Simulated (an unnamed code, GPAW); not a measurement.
# Nb2SiO2 (model structure): what the settings do to the optical spectrum

Aim: to see which settings the spectrum of Nb2SiO2 (model structure) depends on. The structure is a model built here, which may or may not match a known phase. It was built so: All C replaced by Si and S replaced by O in the P-3m1 structure of Nb2CS2. The cell is first relaxed with the unnamed code.

Main program and level: GPAW 26.7.0; DFT, LDA, plane-wave PAW (GPAW data sets), scalar-relativistic, RPA, optical limit.

### Step 1. Set-up

It takes space group P-3m1 (No. 164, trigonal). Conventional cell: a = 3.063 Å, b = 3.063 Å, c = 8.008 Å, α = 90.00°, β = 90.00°, γ = 120.00°. Nb has 3 Si at 2.10 Å and 3 O at 2.34 Å nearest. Nearest to Si lie 6 Nb at 2.10 Å. Nearest to O lie 3 Nb at 2.34 Å. All C replaced by Si and S replaced by O in the P-3m1 structure of Nb2CS2. Farther neighbours and most contacts between anions are not listed.

### Step 2. Relaxation

The structure was built or cut out here, so it is relaxed before any spectrum is computed.

This step: DFT, LDA, plane-wave PAW, default files, scalar-relativistic, relaxation (unnamed code).

The input, input.yaml:

```yaml
crystal:
  lattice:
    - [3.06295717, -2.9e-09, 0.0]
    - [-1.5314785825, 2.6525987214, 0.0]
    - [0.0, 0.0, 8.00828844]
  atoms:
    - { symbol: Nb, position: [0.6666666667, 0.3333333333, 0.859] }
    - { symbol: Nb, position: [0.3333333333, 0.6666666667, 0.141] }
    - { symbol: Si, position: [0.0, 0.0, 0.0] }
    - { symbol: O, position: [0.6666666667, 0.3333333333, 0.333] }
    - { symbol: O, position: [0.3333333333, 0.6666666667, 0.667] }
kpoints:
  mp_grid: { grid: [8, 8, 3] }
scf:
  occupations: { method: fermi_dirac, width: 0.05 }
hamiltonian:
  xc: lda
output:
  forces: true
  stress: true
relax:
  f_tol: 0.02
  max_steps: 50
  cell: {}
```

On the command line:

```console
dft run input.yaml --threads 1 --pin off --max-ram 4096MiB --backend cpu --events-out ev --progress --plain --runs-dir out
```

Numbers of over 12 decimals in the logs are rounded to 6 here.

The log of the run:

```text
Engine: dft, x86_64-unknown-linux-gnu
Pseudopotentials: kind: paw
Pseudopotential: Nb, paw, valence charge 13, recommended cutoff 420 eV (normal), Nb.paw
Pseudopotential: Si, paw, valence charge 4, recommended cutoff 420 eV (normal), Si.paw
Pseudopotential: O, paw, valence charge 6, recommended cutoff 420 eV (normal), O.paw
Functional definition: SPW92
  exchange = slater_x
  correlation = pw_c
[...]
cell:  # Å, volume = 67.1236 Å³
    - [2.973916, -2.8092645454209466e-9, 1.2812272314968087e-17]
    - [-1.486958, 2.575487, -6.4061361574840645e-18]
    - [3.34984678449102e-17, 0, 8.763698]
  atoms:
    - { symbol: Nb, position: [0.666667, 0.333333, 0.757178] }
    - { symbol: Nb, position: [0.333333, 0.666667, 0.242822] }
    - { symbol: Si, position: [0, 0, -1.137234044092228e-18] }
    - { symbol: O, position: [0.666667, 0.333333, 0.365725] }
    - { symbol: O, position: [0.333333, 0.666667, 0.634275] }
[key lines of the parts left out:]
SCF converged after 4 iterations
Free energy (F): -10606.424648 eV
Fermi energy:    13.447999 eV
P = ⅓ Tr σ = 0.0062 GPa (0.062 kbar)
```

Wall time 33 s (1 thread of Intel Xeon Platinum 8488C (Sapphire Rapids), shared host); peak memory 0.41 GiB.

Step by step:

```csv
step,energy less that of the first step (eV),largest force component (eV/Å),pressure (GPa),volume (Å³)
1,0.0000,18.6847,60.32,65.07
2,-6.5448,8.8241,23.81,68.14
3,-9.1430,2.7527,13.81,72.44
4,-9.5734,0.8681,4.78,78.22
5,-9.7340,0.5051,2.31,76.69
6,-9.9756,0.5000,2.22,72.56
7,-10.2562,0.9789,4.58,68.44
8,-10.4822,0.6209,-1.00,67.00
9,-10.5553,0.4453,-3.88,66.84
10,-10.6440,0.2641,-3.46,67.24
11,-10.6705,0.0521,0.88,66.23
12,-10.6658,0.2430,-1.35,67.07
13,-10.6722,0.0088,0.21,66.49
14,-10.6722,0.0025,0.00,66.52
15*,-10.6915,0.0025,0.33,66.52
16,-10.6926,0.0129,-0.04,67.02
17,-10.6925,0.0021,-0.01,67.08
18*,-10.6945,0.0024,0.00,67.08
19,-10.6944,0.0006,0.01,67.12
20*,-10.6946,0.0006,0.01,67.12
```

Relaxation steps marked * repeat the geometry before them on a plane-wave basis chosen anew for their cell, so energy and pressure can jump there. Relaxation step 12 was tried and not accepted.

Forces are held to the 12 operations that the run works with; a distortion that breaks them can't arise in this run.

```csv
"conventional cell, symmetrised",before,after,change
a (Å),3.063,2.974,-2.9 %
b (Å),3.063,2.974,-2.9 %
c (Å),8.008,8.764,+9.4 %
volume (Å³/atom),13.01,13.42,+3.2 %
```

The atoms that moved most (Å, as changes of fractional coordinates times the final cell):

```csv
atom,dx,dy,dz,length
Nb2,0.000,0.000,0.892,0.892
Nb1,0.000,0.000,-0.892,0.892
O4,0.000,0.000,0.287,0.287
O5,0.000,0.000,-0.287,0.287
```

The relaxed structure:

```
Nb Si O
1.0
     2.97392    0.00000    0.00000
    -1.48696    2.57549    0.00000
     0.00000    0.00000    8.76370
Nb Si O
2 1 2
Cartesian
  1.4870 0.8585 6.6357
  0.0000 1.7170 2.1280
  0.0000 0.0000 0.0000
  1.4870 0.8585 3.2051
  0.0000 1.7170 5.5586
```

The relaxation ends with a largest force component of 6.1e-4 eV/Å and a pressure of 0.01 GPa.

### Step 3. Ground state

First the ground state: is it a metal or has it a gap?

This step: DFT, LDA, plane-wave PAW (GPAW data sets), scalar-relativistic, ground state (GPAW 26.7.0).

The input, gs.py:

```python
from ase import Atoms
from ase.dft.bandgap import bandgap
from gpaw import GPAW, PW, FermiDirac

atoms = Atoms(['Nb', 'Nb', 'Si', 'O', 'O'],
              cell=[[2.973916284124, -0.000000002814, 0.000000000000],
                    [-1.486958139624, 2.575487052187, 0.000000000000],
                    [0.000000000000, 0.000000000000, 8.763698412500]],
              scaled_positions=[[0.666666666667, 0.333333333333, 0.757178152500],
                                [0.333333333333, 0.666666666667, 0.242821847500],
                                [0.000000000000, 1.000000000000, 1.000000000000],
                                [0.666666666667, 0.333333333333, 0.365724882300],
                                [0.333333333333, 0.666666666667, 0.634275117700]],
              pbc=[True, True, True])
atoms.calc = GPAW(mode=PW(400), xc='LDA', kpts={'size': (9, 9, 3), 'gamma': True},
                  occupations=FermiDirac(0.05), maxiter=150, txt='gs.txt')
print('energy (eV)', atoms.get_potential_energy())
print('Fermi level (eV)', atoms.calc.get_fermi_level())
print('valence electrons', atoms.calc.get_number_of_electrons())
print('gap (eV)', bandgap(atoms.calc, output=None)[0])
print('direct gap (eV)', bandgap(atoms.calc, direct=True, output=None)[0])
atoms.calc.write('gs.gpw')
```

On the command line:

```console
OMP_NUM_THREADS=1 python gs.py
```

The log of the run:

```text
__  _  _
 | _ |_)|_||  |
 |__||  | ||/\| - 26.7.0

Versions:
  Python: 3.12.14
  ASE:    3.29.0
  Numpy:  2.5.5
  Scipy:  1.18.1
  Libxc:  7.0.0

Input parameters:
  mode=PW(ecut=400.0),
  kpts=MonkhorstPack(size=(9, 9, 3), gamma=True),
  maxiter=150,
  occupations=Occupations(name='fermi-dirac', width=0.05, fixmagmom=False),
  xc=XC(name='LDA')

Diagonalizing LCAO Hamiltonian
Converting LCAO to pw mode

        Si

[...]
|          0 |       -46.060 |     2.000 |
|        ... |               |           |
|         11 |         2.317 |     2.000 |
|         12 |         3.110 |     2.000 |
[...]
|         26 |        12.791 |     0.000 |
|        ... |               |           |
|         29 |        16.020 |     0.000 |

No gap
No difference between direct/indirect transitions

--- standard output ---
energy (eV) -44.306412
Fermi level (eV) 9.387927
valence electrons 42.0
gap (eV) 0.0
direct gap (eV) 0.0
[key lines of the parts left out:]
Converged in 10 steps
Free energy:     -44.319106
dipole moment: (-3.243484, -5.617880, -19.116153)  # |e|*Ang
```

Numbers from this step:

- energy: -44.31 eV
- Fermi energy: 9.388 eV
- electrons: 42

There are states at the Fermi level within the smearing, so the occupations stay smeared and the carriers get a Drude term.

### Step 4. Bands for the response

The response needs many more empty bands than the density does.

This step: DFT, LDA, plane-wave PAW (GPAW data sets), scalar-relativistic, bands at fixed density (GPAW 26.7.0).

The input, nscf.py:

```python
from ase.dft.bandgap import bandgap
from gpaw import GPAW, FermiDirac

calc = GPAW('gs.gpw').fixed_density(kpts={'size': (12, 12, 6), 'gamma': True}, nbands=51, convergence={'bands': 45},
                                    occupations=FermiDirac(0.05), txt='nscf.txt')
print('gap (eV)', bandgap(calc, output=None)[0])
print('direct gap (eV)', bandgap(calc, direct=True, output=None)[0])
print('top band over the Fermi level (eV)', min(calc.get_eigenvalues(kpt=k)[44] for k in range(len(calc.get_ibz_k_points()))) - calc.get_fermi_level())
calc.write('full.gpw', mode='all')
```

On the command line:

```console
OMP_NUM_THREADS=1 python nscf.py
```

The log of the run:

```text
Diagonalizing LCAO Hamiltonian
Converting LCAO to pw mode
convergence criteria:
- Maximum integral of absolute [eigenst]ate change: 4e-08 eV^2 / valence electron
maximum number of iterations: 150

SCF iterations
|iter     |      energy | eigst |  dens |
|iter:   1||             | +2.53 |       |
|iter:   2||             | +1.50 |       |
|iter:   3||             | +0.45 |       |
[...]
|iter:   9||             | -5.55 |       |
|iter:  10||             | -6.59 |       |
|iter:  11||             | -7.41c|       |
SCF steps: 11
  __  _  _
 | _ |_)|_||  |
 |__||  | ||/\| - 26.7.0

Versions:
  Python: 3.12.14
  ASE:    3.29.0
  Numpy:  2.5.5
  Scipy:  1.18.1
  Libxc:  7.0.0

Input parameters:
  mode=PW(ecut=400.0),
  convergence={'bands': 45},
  gpts=array([14, 14, 42]),
  kpts=MonkhorstPack(size=(12, 12, 6), gamma=True),
  maxiter=150,
  nbands=51,
  occupations=Occupations(name='fermi-dirac', width=0.05, fixmagmom=False),
  parallel={},
  xc=XC(name='LDA')

--- standard output ---
gap (eV) 0.0
direct gap (eV) 0.0
top band over the Fermi level (eV) 17.647969
```

### Step 5. Dielectric function, RPA

Local fields let the induced charge screen the field inside the cell, which as a rule lowers ε, most along directions where the density is uneven.

This step: DFT, LDA, plane-wave PAW (GPAW data sets), scalar-relativistic, RPA, optical limit (GPAW 26.7.0).

The input, df.py:

```python
from gpaw.response.df import DielectricFunction

df = DielectricFunction('full.gpw', frequencies={'type': 'nonlinear', 'domega0': 0.03, 'omega2': 8},
                        ecut=30,
                        eta=0.1,
                        nbands=45,
                        rate=0.2,
                        txt='df.txt')
for direction in ['x', 'z']:
    df.get_dielectric_function(xc='RPA', direction=direction, filename=f'df_{direction}.csv')
```

On the command line:

```console
OMP_NUM_THREADS=1 python df.py
```

The log of the run:

```text
Using integrator: PointIntegrator
NonLinearFrequencyDescriptor(from 0.000 to 76.487 eV, 515 points)
Nonperiodic BCs:  [False False False]
Using integrator: PointIntegrator
NonLinearFrequencyDescriptor(from 0.000 to 76.487 eV, 515 points)
Nonperiodic BCs:  [False False False]
Using integrator: PointIntegrator

Calculating chi0 body with:
    Ground state adapter containing:
    Number of spins: 1
    Number of kpoints: 864
    Number of irreducible kpoints: 100
    Number of completely occupied states: 18
    Number of partially occupied states: 23

[...]
Integral kind: spectral function wings

Calculating drude chi0 with:
    Number of frequency points:515
    Plasma frequency decay rate: 0.2 eV

    Ground state adapter containing:
    Number of spins: 1
    Number of kpoints: 864
    Number of irreducible kpoints: 100
    Number of completely occupied states: 18
    Number of partially occupied states: 23

Symmetries of q_c:
    Direct symmetries (Uq -> q): 12
    Indirect symmetries (TUq -> q): 0
In total 12 allowed symmetries.

100 groups of equivalent kpoints. 88.425926% reduction.

Integral kind: intraband
Plasma frequency:
[[3.85-0.j 0.  +0.j 0.  +0.j]
 [0.  +0.j 3.85-0.j 0.  -0.j]
 [0.  +0.j 0.  +0.j 1.3 +0.j]]
```

The Im ε has structure finer than the step of the table below, so its rows give means over 0.5 eV, whole bins alone (the curve runs from 0.619 to 17.6 eV). Peaks (eV: height): E ∥ x 1.91: 26.7; E ∥ z 9.68: 9.18, 11.33: 6.93.

Sum at mesh points, not converged in k. Table of Im ε by photon energy; means over each step:

```csv
photon energy (eV),E ∥ x,E ∥ z
1.0,38.8,8.17
1.5,23.4,3.62
2.0,23.9,1.52
2.5,16.2,0.869
3.0,9.66,1.07
3.5,10.2,1.65
4.0,9.46,2.03
4.5,8.74,2.09
5.0,8.71,2.13
5.5,6.71,2.18
6.0,6.38,3.25
6.5,6.66,3.36
7.0,7.16,3.03
7.5,6.17,3.20
8.0,4.73,3.94
8.5,4.74,5.22
9.0,4.90,6.83
9.5,3.79,8.66
10.0,2.75,8.39
10.5,2.73,6.54
11.0,2.42,6.10
11.5,1.61,6.02
12.0,1.48,4.27
12.5,1.29,3.97
13.0,1.28,3.24
13.5,1.19,2.90
14.0,1.09,2.06
14.5,0.814,1.47
15.0,0.717,1.19
15.5,0.701,1.07
16.0,0.737,1.01
16.5,0.731,0.842
17.0,0.878,0.698
```

### Step 6. Fewer bands

Transitions reach only as high as the empty bands summed, and the bands left out also lower the static response.

df.py, as its differences from that of step 5:

```diff
@@ -5,6 +5,6 @@
                         eta=0.1,
-                        nbands=45,
+                        nbands=29,
                         rate=0.2,
                         txt='df.txt')
-for direction in ['x', 'z']:
+for direction in ['x']:
     df.get_dielectric_function(xc='RPA', direction=direction, filename=f'df_{direction}.csv')
```

On the command line:

```console
OMP_NUM_THREADS=1 python df.py
```

The log of the run:

```text
Using integrator: PointIntegrator
NonLinearFrequencyDescriptor(from 0.000 to 61.537 eV, 491 points)
Nonperiodic BCs:  [False False False]
Using integrator: PointIntegrator
NonLinearFrequencyDescriptor(from 0.000 to 61.537 eV, 491 points)
Nonperiodic BCs:  [False False False]
Using integrator: PointIntegrator

Calculating chi0 body with:
    Ground state adapter containing:
    Number of spins: 1
    Number of kpoints: 864
    Number of irreducible kpoints: 100
    Number of completely occupied states: 18
    Number of partially occupied states: 23

[...]
Integral kind: spectral function wings

Calculating drude chi0 with:
    Number of frequency points:491
    Plasma frequency decay rate: 0.2 eV

    Ground state adapter containing:
    Number of spins: 1
    Number of kpoints: 864
    Number of irreducible kpoints: 100
    Number of completely occupied states: 18
    Number of partially occupied states: 23

Symmetries of q_c:
    Direct symmetries (Uq -> q): 12
    Indirect symmetries (TUq -> q): 0
In total 12 allowed symmetries.

100 groups of equivalent kpoints. 88.425926% reduction.

Integral kind: intraband
Plasma frequency:
[[3.85-0.j 0.  +0.j 0.  +0.j]
 [0.  +0.j 3.85-0.j 0.  -0.j]
 [0.  +0.j 0.  +0.j 1.3 +0.j]]
```

The runs together. Im ε against photon energy; read off at these points:

```csv
photon energy (eV),base run,fewer bands
1.0,39.6,39.6
2.0,24.9,24.9
3.0,9.48,9.48
3.3,11.6,11.6
4.0,9.77,9.78
5.0,8.93,8.88
6.0,6.38,6.18
7.0,7.35,6.92
8.0,4.72,3.71
9.0,5.20,-
10.0,2.53,-
11.0,2.54,-
12.0,1.48,-
13.0,1.27,-
14.0,1.09,-
15.0,0.705,-
16.0,0.748,-
17.0,0.906,-
```

The Im ε (base run) has a distinct peak at 1.91 eV. 

(Part 1 of 2 ends here.)

[Machine, clock and banner lines and Python warnings are left out of the logs.]

[Logs are printed without paths, hosts, clocks, repeated set-up lines and the standing remarks that a program may print on its own settings, such as how far it seeks lower states.]

[Hosts, paths, dates, database ids (printed as entryN), source tags and the programs' standing remarks are cut or masked in the printed files.]
